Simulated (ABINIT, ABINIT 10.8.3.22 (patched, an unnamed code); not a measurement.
# BN (P6_3/mmc): one start, several treatments of the self-energy

How much does the gap of BN (P6_3/mmc) depend on the approximation to the self-energy?

Main program and level: ABINIT 10.8.3.22 (patched build); PBE and many-body steps on it, plane waves.

The database entry behind the starting cell differs from later determinations by our own check (about 0.3 % short, minor phase), so it need not match the best structure at ambient conditions.

## Step 1: The starting structure

Symmetry: P6_3/mmc, No. 194, hexagonal system. Conventional cell: a = 2.498 Å, b = 2.498 Å, c = 6.636 Å, α = 90.00°, β = 90.00°, γ = 120.00°. B has 3 N at 1.44 Å nearest. Nearest to N lie 3 B at 1.44 Å. Farther neighbours and most contacts between anions are not listed.

The cell and positions come from the Crystallography Open Database and are kept as given unless a step says otherwise.

## Step 2: Empty states on the mesh, 3×3×2 mesh, 72 bands

This step: ABINIT 10.8.3.22 (patched build); DFT, PBE, plane waves, norm-conserving pseudopotentials.

The sums over transitions need many empty states on a uniform mesh; this step solves for them.

run.abi reads:

```
acell 3*1.0 Angstrom
rprim 
  2.498240000029 -0.000000000007 0.000000000000
  -1.249120000009 2.163539304779 0.000000000000
  0.000000000000 0.000000000000 6.635700000000
ntypat 2
znucl 5 7
natom 4
typat 1 1 2 2
xred 
  0.333333333333 0.666666666667 0.250000000000
  0.666666666667 0.333333333333 0.750000000000
  0.333333333333 0.666666666667 0.750000000000
  0.666666666667 0.333333333333 0.250000000000
pp_dirpath "pseudos"
pseudos "B.upf, N.upf"
ecut 36
ngkpt 3 3 2
nshiftk 1
shiftk 0 0 0
kptopt 1
chksymbreak 0
iscf -2
irdden 1
istwfk *1
nband 72
nbdbuf 6
tolwfr 1e-09
nstep 60
prtvol 0
indata_prefix "in"
outdata_prefix "out"
tmpdata_prefix "tmp"
```

Started as:

```bash
> abinit run.abi > log
```

Numbers of over 12 decimals in the logs are rounded to 6 here.

The program printed:

```text
.Version 10.8.3.22 of ABINIT. v10.8.2 released Aug 2026.

 Symmetries : space group P6_3/m m c (#194); Bravais hP (primitive hexag.)
[... echo of the input left out ...]
== DATASET  1 ==================================================================
-   mpi_nproc: 1, omp_nthreads: -1 (-1 if OMP is not activated)

--- !DatasetInfo
iteration_state: {dtset: 1, }
dimensions: {natom: 4, nkpt: 6, mband: 72, nsppol: 1, nspinor: 1, nspden: 1, mpw: 2505, }
cutoff_energies: {ecut:  36.0, pawecutdg:  -1.0, }
[...]
2.62449    2.64555    2.66459    2.66459    2.77083    2.79963    2.79963    2.85458
   2.85857    2.85857    2.87594    2.87594    2.93560    2.93561    2.98495    2.98936
 prteigrs : prtvol=0 or 1, do not print more k-points.

== END DATASET(S) ==============================================================
================================================================================

 -outvars: echo values of variables after computation  --------
            nband          72
             nkpt           6
          spgroup         194
 [... the other variables as echoed above ...]

 Calculation completed.
```

Wall time 18 s (1 MPI rank of Arm Neoverse V2, shared host); peak memory 0.07 GiB.

Numbers from this step:

```yaml
gap: 4.687 eV
k_of_the_valence_top: 0.3333, 0.3333, 0.5
k_of_the_conduction_bottom: 0.3333, 0.3333, 0.5
least_direct_gap: 4.687 eV
k_points_computed: 6
lowest_point_of_the_top_converged_band_above_the_valence_top: 70.0769 eV
```

On this mesh the gap is 4.687 eV.

The density comes from a self-consistent run that is not shown.

## Step 3: Screening, 3×3×2 mesh, 31 bands, screening to 114.3 eV

The RPA dielectric matrix is built and inverted for each q.

This step: RPA screening on PBE, plane waves, norm-conserving pseudopotentials.

run.abi: that of step 2 with these lines changed.

```diff
@@ -22,10 +22,11 @@
 chksymbreak 0
-iscf -2
-irdden 1
 istwfk *1
-nband 72
-nbdbuf 6
-tolwfr 1e-09
-nstep 60
-prtvol 0
+occopt 1
+irdwfk 1
+optdriver 3
+nband 31
+ecuteps 4.2
+inclvkb 2
+awtr 1
+symchi 1
 indata_prefix "in"
```

Started as:

```bash
> abinit run.abi > log
```

The program printed:

```text
.Version 10.8.3.22 of ABINIT. v10.8.2 released Aug 2026.

 Symmetries : space group P6_3/m m c (#194); Bravais hP (primitive hexag.)
[... echo of the input left out ...]
== DATASET  1 ==================================================================
-   mpi_nproc: 1, omp_nthreads: -1 (-1 if OMP is not activated)

--- !DatasetInfo
iteration_state: {dtset: 1, }
dimensions: {natom: 4, nkpt: 6, mband: 31, nsppol: 1, nspinor: 1, nspden: 1, mpw: 2505, }
cutoff_energies: {ecut:  36.0, pawecutdg:  -1.0, }
electrons: {nelect:   1.60000000E+01, charge:   0.00000000E+00, occopt:   1.00000000E+00, tsmear:   1.00000000E-02, }

 SCREENING: Calculation of the susceptibility and dielectric matrices

 Based on a program developped by R.W. Godby, V. Olevano, G. Onida, and L. Reining.
 Incorporated in ABINIT by V. Olevano, G.-M. Rignanese, and M. Torrent.
.Using double precision arithmetic ; gwpc =  8

[... cell and pseudopotentials left out ...]
--------------------------------------------------------------------------------

 ==== K-mesh for the wavefunctions ====
 Number of points in the irreducible wedge :     6
[... list of points left out ...]
 Together with 24 symmetry operations and time-reversal symmetry
 yields    18 points in the full Brillouin Zone.

 ==== Q-mesh for the screening function ====
 Number of points in the irreducible wedge :     6
[... list of points left out ...]
 Together with 24 symmetry operations and time-reversal symmetry
 yields    18 points in the full Brillouin Zone.

 setmesh: FFT mesh size selected  =    18x   18x   48
          total number of points  =        15552

 vcoul_init : cutoff-mode = AUXILIARY_FUNCTION
 q-points for optical limit:   1
     1)      0.000010    0.000020    0.000030

- screening: taking advantage of time-reversal symmetry
- Maximum band index for partially occupied states nbvw = 8
- Remaining bands to be divided among processors   nbcw = 23
- Number of bands treated by each node ~23

 Number of electrons calculated from density =   16.0000; Expected =   16.0000
 average of density, n =  0.066106
 r_s =    1.5342
 omega_plasma =   24.8013 [eV]

 calculating chi0 at frequencies [eV] :
  1    0.000000E+00    0.000000E+00
  2    0.000000E+00    2.480130E+01

--------------------------------------------------------------------------------
  q-point number  1        q = ( 0.000000, 0.000000, 0.000000) [r.l.u.]
--------------------------------------------------------------------------------
[... chi0 elements left out ...]
 For q-point:  0.000010 0.000020 0.000030
  dielectric constant =   4.7543
  dielectric constant without local fields =   5.0694

  Average fulfillment of the sum rule on Im[epsilon] for q-point    1 :     53.10  [%]
[... wings left out ...]
  q-point number  2        q = ( 0.333333, 0.000000, 0.000000) [r.l.u.]
--------------------------------------------------------------------------------
[... chi0 elements left out ...]
  Average fulfillment of the sum rule on Im[epsilon] for q-point    2 :     55.89  [%]

 [... 4 further q-points ...]
```

Wall time 3.7 s (1 MPI rank); peak memory 0.11 GiB.

This step gave:

* ε∞ with local fields, on this mesh, along the program's q direction: 4.754
* the same without local fields: 5.069
* plasma frequency: 24.80 eV
* plane waves in the screening matrix: 95

Local fields lower ε∞ by 6 %. On a Γ-centred mesh this coarse the value itself is usually too large, while a short band sum pulls it down.

## Step 4: G0W0, Godby-Needs plasmon pole

The self-energy is evaluated for the states that the input lists, and the levels follow from it, in one-shot runs by the linearised quasiparticle equation.

This step: G0W0 on PBE, plane waves, norm-conserving pseudopotentials.

run.abi: that of step 3 with these lines changed.

```diff
@@ -25,8 +25,17 @@
 irdwfk 1
-optdriver 3
+optdriver 4
 nband 31
+gwcalctyp 0
+ecutsigx 36
+symsigma 1
+nkptgw 2
+kptgw 
+  0.3333333333 0.3333333333 0.5000000000
+  0.0000000000 0.0000000000 0.0000000000
+bdgw 
+  7 10
+  7 10
 ecuteps 4.2
-inclvkb 2
-awtr 1
-symchi 1
+irdscr 1
+ppmodel 1
 indata_prefix "in"
```

Started as:

```bash
> abinit run.abi > log
```

The program printed:

```text
.Version 10.8.3.22 of ABINIT. v10.8.2 released Aug 2026.

 Symmetries : space group P6_3/m m c (#194); Bravais hP (primitive hexag.)
[... echo of the input left out ...]
== DATASET  1 ==================================================================
-   mpi_nproc: 1, omp_nthreads: -1 (-1 if OMP is not activated)

--- !DatasetInfo
iteration_state: {dtset: 1, }
dimensions: {natom: 4, nkpt: 6, mband: 31, nsppol: 1, nspinor: 1, nspden: 1, mpw: 2505, }
cutoff_energies: {ecut:  36.0, pawecutdg:  -1.0, }
electrons: {nelect:   1.60000000E+01, charge:   0.00000000E+00, occopt:   1.00000000E+00, tsmear:   1.00000000E-02, }

 SIGMA: Calculation of the GW corrections

 Based on a program developped by R.W. Godby, V. Olevano, G. Onida, and L. Reining.
 Incorporated in ABINIT by V. Olevano, G.-M. Rignanese, and M. Torrent.
.Using double precision arithmetic ; gwpc =  8

[... cell and pseudopotentials left out ...]
--------------------------------------------------------------------------------

 ==== K-mesh for the wavefunctions ====
 Number of points in the irreducible wedge :     6
[... list of points left out ...]
 Together with 24 symmetry operations and time-reversal symmetry
 yields    18 points in the full Brillouin Zone.

 ==== Q-mesh for screening function ====
 Number of points in the irreducible wedge :     6
[... list of points left out ...]
 Together with 24 symmetry operations and time-reversal symmetry
 yields    18 points in the full Brillouin Zone.

 vcoul_init : cutoff-mode = AUXILIARY_FUNCTION
 q-points for optical limit:   1
     1)      0.000010    0.000020    0.000030
 setmesh: FFT mesh size selected  =    24x   24x   72
          total number of points  =        41472

 Number of electrons calculated from density =   16.0000; Expected =   16.0000
 average of density, n =  0.066106
 r_s =    1.5342
 omega_plasma =   24.8013 [eV]

 === KS Band Gaps ===
  >>>> For spin  1
   Minimum direct gap =   4.6865 [eV], located at k-point      :   0.3333  0.3333  0.5000
   Fundamental gap    =   4.6865 [eV], Top of valence bands at :   0.3333  0.3333  0.5000
                                       Bottom of conduction at :   0.3333  0.3333  0.5000
 SIGMA fundamental parameters:
 PLASMON POLE MODEL  1
 number of plane-waves for SigmaX                 2481
 number of plane-waves for SigmaC and W             95
 number of plane-waves for wavefunctions          2481
 number of bands                                    31
 number of independent spin polarizations            1
 number of spinorial components                      1
 number of k-points in IBZ                           6
 number of q-points in IBZ                           6
 number of symmetry operations                      24
 number of k-points in BZ                           18
 number of q-points in BZ                           18
 number of frequencies for dSigma/dE                 9
 frequency step for dSigma/dE [eV]                0.25
 number of omega for Sigma on real axis              0
 max omega for Sigma on real axis  [eV]           0.00
 zcut for avoiding poles [eV]                     0.10

 EPSILON^-1 parameters (SCR file):
 dimension of the eps^-1 matrix on file             95
 dimension of the eps^-1 matrix used                95
 number of plane-waves for wavefunctions          2481
 number of bands                                    31
 number of q-points in IBZ                           6
 number of frequencies                               2
 number of real frequencies                          1
 number of imag frequencies                          1

 matrix elements of self-energy operator (all in [eV])

 Perturbative Calculation

--- !SelfEnergy_ee
iteration_state: {dtset: 1, }
kpoint     : [   0.333,    0.333,    0.500, ]
spin       : 1
KS_gap     :    4.686
QP_gap     :    6.270
Delta_QP_KS:    1.583
data: !SigmaeeData |
     Band     E0 <VxcDFT>   SigX SigC(E0)      Z dSigC/dE  Sig(E)    E-E0       E
        7   2.846 -16.653 -19.445   3.019   0.818  -0.222 -16.467   0.186   3.032
        8   2.846 -16.653 -19.445   3.019   0.818  -0.222 -16.467   0.186   3.032
        9   7.533 -10.898  -5.334  -3.470   0.845  -0.183  -9.128   1.769   9.302
       10   7.533 -10.898  -5.334  -3.470   0.845  -0.183  -9.128   1.769   9.302

--- !SelfEnergy_ee
iteration_state: {dtset: 1, }
kpoint     : [   0.000,    0.000,    0.000, ]
spin       : 1
KS_gap     :    6.597
QP_gap     :    7.444
Delta_QP_KS:    0.847
data: !SigmaeeData |
     Band     E0 <VxcDFT>   SigX SigC(E0)      Z dSigC/dE  Sig(E)    E-E0       E
        7   1.549 -18.475 -22.332   3.848   0.823  -0.215 -18.482  -0.007   1.542
        8   1.549 -18.475 -22.332   3.848   0.823  -0.215 -18.482  -0.007   1.542
        9   8.146  -8.633  -4.490  -3.173   0.866  -0.155  -7.793   0.840   8.986
       10  13.178 -13.714  -7.123  -3.831   0.813  -0.230 -11.470   2.245  15.423

== END DATASET(S) ==============================================================
================================================================================

 -outvars: echo values of variables after computation  --------
           etotal      0.0000000000E+00
            nband          31
             nkpt           6
          spgroup         194
 [... the other variables as echoed above ...]

 Calculation completed.
```

Elapsed: 2.6 s, on 1 MPI rank; peak memory 0.12 GiB.

Numbers from this step:

```
G0W0 gap on the points computed              : 5.954 eV
starting gap on the mesh                     : 4.687 eV
k of the valence top                         : 0.3333, 0.3333, 0.5
k of the conduction bottom                   : 0, 0, 0
Z at the valence top                         : 0.818
Z at the conduction bottom                   : 0.866
least direct G0W0 gap on the computed points : 6.27 eV
```

The gap on the mesh goes from 4.69 eV to 5.95 eV, a correction of +1.27 eV.

## Step 5: G0W0, Hybertsen-Louie plasmon pole

run.abi: that of step 4 with these lines changed.

```diff
@@ -39,3 +39,3 @@
 irdscr 1
-ppmodel 1
+ppmodel 2
 indata_prefix "in"
```

Started as:

```bash
> abinit run.abi > log
```

The program printed:

```text
.Version 10.8.3.22 of ABINIT. v10.8.2 released Aug 2026.

 Symmetries : space group P6_3/m m c (#194); Bravais hP (primitive hexag.)
[... echo of the input left out ...]
== DATASET  1 ==================================================================
-   mpi_nproc: 1, omp_nthreads: -1 (-1 if OMP is not activated)

--- !DatasetInfo
iteration_state: {dtset: 1, }
dimensions: {natom: 4, nkpt: 6, mband: 31, nsppol: 1, nspinor: 1, nspden: 1, mpw: 2505, }
cutoff_energies: {ecut:  36.0, pawecutdg:  -1.0, }
electrons: {nelect:   1.60000000E+01, charge:   0.00000000E+00, occopt:   1.00000000E+00, tsmear:   1.00000000E-02, }

 SIGMA: Calculation of the GW corrections

 Based on a program developped by R.W. Godby, V. Olevano, G. Onida, and L. Reining.
 Incorporated in ABINIT by V. Olevano, G.-M. Rignanese, and M. Torrent.
.Using double precision arithmetic ; gwpc =  8

[... cell and pseudopotentials left out ...]
--------------------------------------------------------------------------------

 ==== K-mesh for the wavefunctions ====
 Number of points in the irreducible wedge :     6
[... list of points left out ...]
 Together with 24 symmetry operations and time-reversal symmetry
 yields    18 points in the full Brillouin Zone.

 ==== Q-mesh for screening function ====
 Number of points in the irreducible wedge :     6
[... list of points left out ...]
 Together with 24 symmetry operations and time-reversal symmetry
 yields    18 points in the full Brillouin Zone.

 vcoul_init : cutoff-mode = AUXILIARY_FUNCTION
 q-points for optical limit:   1
     1)      0.000010    0.000020    0.000030
 setmesh: FFT mesh size selected  =    24x   24x   72
          total number of points  =        41472

 Number of electrons calculated from density =   16.0000; Expected =   16.0000
[...]
number of omega for Sigma on real axis              0
 max omega for Sigma on real axis  [eV]           0.00
 zcut for avoiding poles [eV]                     0.10

 EPSILON^-1 parameters (SCR file):
 dimension of the eps^-1 matrix on file             95
 dimension of the eps^-1 matrix used                95
 number of plane-waves for wavefunctions          2481
 number of bands                                    31
 number of q-points in IBZ                           6
 number of frequencies                               2
 number of real frequencies                          1
 number of imag frequencies                          1

 matrix elements of self-energy operator (all in [eV])

 Perturbative Calculation

--- !SelfEnergy_ee
iteration_state: {dtset: 1, }
kpoint     : [   0.333,    0.333,    0.500, ]
spin       : 1
KS_gap     :    4.686
QP_gap     :    6.487
Delta_QP_KS:    1.801
data: !SigmaeeData |
     Band     E0 <VxcDFT>   SigX SigC(E0)      Z dSigC/dE  Sig(E)    E-E0       E
        7   2.846 -16.653 -19.445   2.811   0.860  -0.163 -16.637   0.017   2.863
        8   2.846 -16.653 -19.445   2.811   0.860  -0.163 -16.637   0.017   2.863
        9   7.533 -10.898  -5.334  -3.491   0.877  -0.140  -9.080   1.818   9.350
[...]
--- !SelfEnergy_ee
iteration_state: {dtset: 1, }
kpoint     : [   0.000,    0.000,    0.000, ]
spin       : 1
KS_gap     :    6.597
QP_gap     :    7.393
Delta_QP_KS:    0.796
data: !SigmaeeData |
     Band     E0 <VxcDFT>   SigX SigC(E0)      Z dSigC/dE  Sig(E)    E-E0       E
[...]
9   8.146  -8.633  -4.490  -3.335   0.892  -0.121  -7.912   0.721   8.866
       10  13.178 -13.714  -7.123  -3.705   0.862  -0.160 -11.227   2.487  15.666

== END DATASET(S) ==============================================================
================================================================================

 -outvars: echo values of variables after computation  --------
           etotal      0.0000000000E+00
            nband          31
             nkpt           6
          spgroup         194
 [... the other variables as echoed above ...]

 Calculation completed.
```

Run time: 2.6 s. Hardware: 1 MPI rank; peak memory 0.11 GiB.

Numbers from this step:

* G0W0 gap on the points computed: 6.003 eV
* starting gap on the mesh: 4.687 eV
* k of the valence top: 0.3333, 0.3333, 0.5
* k of the conduction bottom: 0, 0, 0
* Z at the valence top: 0.86
* Z at the conduction bottom: 0.892
* least direct G0W0 gap on the computed points: 6.487 eV

Against G0W0 in ABINIT (3×3×2 mesh, 31 bands, screening to 114.3 eV, Godby-Needs plasmon pole), the gap moves by +0.049 eV.

## Step 6: G0W0, Engel-Farid plasmon pole

run.abi: that of step 5 with these lines changed.

```diff
@@ -39,3 +39,3 @@
 irdscr 1
-ppmodel 2
+ppmodel 4
 indata_prefix "in"
```

Started as:

```bash
> abinit run.abi > log
```

The program printed:

```text
.Version 10.8.3.22 of ABINIT. v10.8.2 released Aug 2026.

 Symmetries : space group P6_3/m m c (#194); Bravais hP (primitive hexag.)
[... echo of the input left out ...]
== DATASET  1 ==================================================================
-   mpi_nproc: 1, omp_nthreads: -1 (-1 if OMP is not activated)

--- !DatasetInfo
iteration_state: {dtset: 1, }
dimensions: {natom: 4, nkpt: 6, mband: 31, nsppol: 1, nspinor: 1, nspden: 1, mpw: 2505, }
cutoff_energies: {ecut:  36.0, pawecutdg:  -1.0, }
[...]
Band     E0 <VxcDFT>   SigX SigC(E0)      Z dSigC/dE  Sig(E)    E-E0       E
[...]
9   8.146  -8.633  -4.490  -3.269   0.879  -0.137  -7.864   0.769   8.914
       10  13.178 -13.714  -7.123  -3.784   0.838  -0.193 -11.361   2.353  15.532

== END DATASET(S) ==============================================================
================================================================================

 -outvars: echo values of variables after computation  --------
           etotal      0.0000000000E+00
            nband          31
             nkpt           6
          spgroup         194
 [... the other variables as echoed above ...]

 Calculation completed.
```

It took 2.2 s on 1 MPI rank; peak memory 0.12 GiB.

This step gave:

| Property | Result |
| --- | --- |
| G0W0 gap on the points computed | 5.93 eV |
| starting gap on the mesh | 4.687 eV |
| k of the valence top | 0.3333, 0.3333, 0.5 |
| k of the conduction bottom | 0, 0, 0 |
| least direct G0W0 gap on the computed points | 6.272 eV |

Against G0W0 in ABINIT (3×3×2 mesh, 31 bands, screening to 114.3 eV, Godby-Needs plasmon pole), the gap moves by −0.024 eV.

(Part 1 of 2 ends here.)

[Paths, hosts, dates, memory and timing lines, banners, echoed tables and standing remarks are left out of the program output.]

[Logs are printed without paths, hosts, clocks, repeated set-up lines and the standing remarks that a program may print on its own settings, such as how far it seeks lower states.]

[Runs of the session that timed out or met a known fault of the program may be left out.]

[Hosts, paths, dates, database ids (printed as entryN), source tags and the programs' standing remarks are cut or masked in the printed files.]

[G0W0 gaps are taken among the corrected bands and points alone; a level outside them can change the order at an edge.]

[Where the unnamed code stands beside ABINIT at settings called matched, ABINIT's density can come from a denser mesh and the files from another edition; pairs whose starting gaps differed by over 0.03 eV were left out, so agreement reads better than it is.]
